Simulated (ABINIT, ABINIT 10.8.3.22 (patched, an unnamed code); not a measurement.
# CsCaH3 (Pm-3m): changed settings of a GW run in ABINIT

Aim: change inputs of a GW run on CsCaH3 (Pm-3m) and see what moves.

Main program and level: ABINIT 10.8.3.22 (patched build); LDA and many-body steps on it, plane waves.

This is a report of a sequence of runs, with most program output left out.

### 1. The starting structure

Symmetry: Pm-3m, No. 221, cubic system. The conventional cell has a = 4.621 Å, b = 4.621 Å, c = 4.621 Å, α = 90.00°, β = 90.00°, γ = 90.00°. Cs has 12 H at 3.27 Å nearest. Nearest to Ca lie 6 H at 2.31 Å. Nearest to H lie 2 Ca at 2.31 Å and 8 H at 3.27 Å and 4 Cs at 3.27 Å. Farther neighbours are not listed.

The cell and positions are those that the Materials Project relaxed with its own functionals (PBE, PBE+U or r2SCAN), kept fixed. Spin-orbit coupling is left out unless a step names it.

### 2. Screening, 2×2×2 mesh, 76 bands, screening to 114.3 eV

This step: ABINIT 10.8.3.22 (patched build); RPA screening on LDA, plane waves, norm-conserving pseudopotentials.

The RPA dielectric matrix is built and inverted for each q.

File run.abi:

```
acell 3*1.0 Angstrom
rprim 
  4.621186000000 0.000000000000 0.000000000000
  0.000000000000 4.621186000000 0.000000000000
  0.000000000000 0.000000000000 4.621186000000
ntypat 3
znucl 55 20 1
natom 5
typat 1 2 3 3 3
xred 
  0.000000000000 0.000000000000 0.000000000000
  0.500000000000 0.500000000000 0.500000000000
  0.500000000000 0.000000000000 0.500000000000
  0.000000000000 0.500000000000 0.500000000000
  0.500000000000 0.500000000000 0.000000000000
pp_dirpath "pseudos"
pseudos "Cs.upf, Ca.upf, H.upf"
ecut 31
ngkpt 2 2 2
nshiftk 1
shiftk 0 0 0
kptopt 1
chksymbreak 0
istwfk *1
occopt 1
irdwfk 1
optdriver 3
nband 76
ecuteps 4.2
inclvkb 2
awtr 1
symchi 1
indata_prefix "in"
outdata_prefix "out"
tmpdata_prefix "tmp"
```

Started as:

```bash
$ abinit run.abi > log
```

Elapsed: 17 s, on 1 MPI rank of Arm Neoverse V1, shared host; peak memory 0.27 GiB.

Numbers from this step:

```yaml
eps_infinity_with_local_fields_on_this_mesh_along_the_program_s_q_direction: 4.335
the_same_without_local_fields: 4.892
plasma_frequency: 17.53 eV
plane_waves_in_the_screening_matrix: 257
```

Local fields lower ε∞ by 11 %. On a Γ-centred mesh this coarse the value itself is usually too large, while a short band sum pulls it down.

### 3. Base

The self-energy is evaluated for the states that the input lists, and the levels follow from it, in one-shot runs by the linearised quasiparticle equation.

This step: G0W0 on LDA, plane waves, norm-conserving pseudopotentials.

Edit run.abi of step 2 so:

```diff
@@ -26,8 +26,17 @@
 irdwfk 1
-optdriver 3
+optdriver 4
 nband 76
+gwcalctyp 0
+ecutsigx 31
+symsigma 1
+nkptgw 2
+kptgw 
+  0.5000000000 0.5000000000 0.0000000000
+  0.0000000000 0.0000000000 0.0000000000
+bdgw 
+  10 14
+  10 14
 ecuteps 4.2
-inclvkb 2
-awtr 1
-symchi 1
+irdscr 1
+ppmodel 1
 indata_prefix "in"
```

Started as:

```bash
$ abinit run.abi > log
```

Wall time 16 s (1 MPI rank); peak memory 0.26 GiB.

Numbers from this step:

| Item | Value |
| --- | --- |
| G0W0 gap on the points computed | 5.088 eV |
| starting gap on the mesh | 2.810 eV |
| k of the valence top | 0.5, 0.5, 0 |
| k of the conduction bottom | 0.5, 0.5, 0 |
| Z at the valence top | 0.781 |
| Z at the conduction bottom | 0.82 |
| least direct G0W0 gap on the computed points | 5.088 eV |

The gap on the mesh goes from 2.81 eV to 5.09 eV, a correction of +2.28 eV.

### 4. Scissors in G

Edit run.abi of step 3 so:

```diff
@@ -41,2 +41,3 @@
 ppmodel 1
+mbpt_sciss 0.5 eV
 indata_prefix "in"
```

Started as:

```bash
$ abinit run.abi > log
```

The job ended after 16 s (1 MPI rank; peak memory 0.26 GiB).

This step gave:

```
G0W0 gap on the points computed              : 5.151 eV
starting gap on the mesh                     : 2.810 eV
k of the valence top                         : 0.5, 0.5, 0
k of the conduction bottom                   : 0.5, 0.5, 0
Z at the valence top                         : 0.782
Z at the conduction bottom                   : 0.821
least direct G0W0 gap on the computed points : 5.151 eV
```

### 5. Exchange cutoff of one hartree

Edit run.abi of step 4 so:

```diff
@@ -29,3 +29,3 @@
 gwcalctyp 0
-ecutsigx 31
+ecutsigx 1
 symsigma 1
@@ -41,3 +41,2 @@
 ppmodel 1
-mbpt_sciss 0.5 eV
 indata_prefix "in"
```

Started as:

```bash
$ abinit run.abi > log
```

Wall time 3.7 s (1 MPI rank); peak memory 0.18 GiB.

The run ended normally, though the input holds a fault or crude settings.

The fault put into this input: exchange cutoff of one hartree. It printed a gap of 4.74 eV, an artefact of the input.

### 6. The runs together

Times are wall times on 1 MPI rank of Arm Neoverse V1, shared host, good to a factor of about two. A run's time includes the screening step that it read.

```
          run   mesh  bands  screening cutoff (eV)  DFT gap (eV)  gap on the mesh (eV)  direct (eV)  ε∞ used  time
         base  2×2×2     76                  114.3         2.810                 5.088        5.088     4.33  33 s
scissors in G  2×2×2     76                  114.3         2.810                 5.151        5.151     4.33  33 s
```

### 7. Summary of results

```json
{"base": "5.088 eV", "scissors in G": "5.151 eV", "known limits": "not at the basis limit; no spin-orbit coupling; coarse k mesh"}
```

What this shows: Scissors in G: +0.063 eV against base (keys changed: mbpt_sciss). Bands and cutoff are finite, so the gap is not at the basis limit. The miss can reach some tenths of an eV and take either sign; the mesh is an error of its own. In the G0W0 runs levels were corrected at 2 k points alone, so a gap called «on the mesh» is the least over those, and an edge elsewhere would be missed. The 2×2×2 mesh is coarse for this cell, which bears on the long-range parts of exchange and screening. This is the ideal cubic cell; many perovskites, halides above all, are cubic only on average, and local tilts or off-centring can widen the gap. The many-body steps are scalar-relativistic: spin-orbit coupling is not in them.

[Paths, hosts, dates, memory and timing lines, banners, echoed tables and standing remarks are left out of the program output.]

[Logs are printed without paths, hosts, clocks, repeated set-up lines and the standing remarks that a program may print on its own settings, such as how far it seeks lower states.]

[Runs of the session that timed out or met a known fault of the program may be left out.]

[Hosts, paths, dates, database ids (printed as entryN), source tags and the programs' standing remarks are cut or masked in the printed files.]

[G0W0 gaps are taken among the corrected bands and points alone; a level outside them can change the order at an edge.]

[Where the unnamed code stands beside ABINIT at settings called matched, ABINIT's density can come from a denser mesh and the files from another edition; pairs whose starting gaps differed by over 0.03 eV were left out, so agreement reads better than it is.]
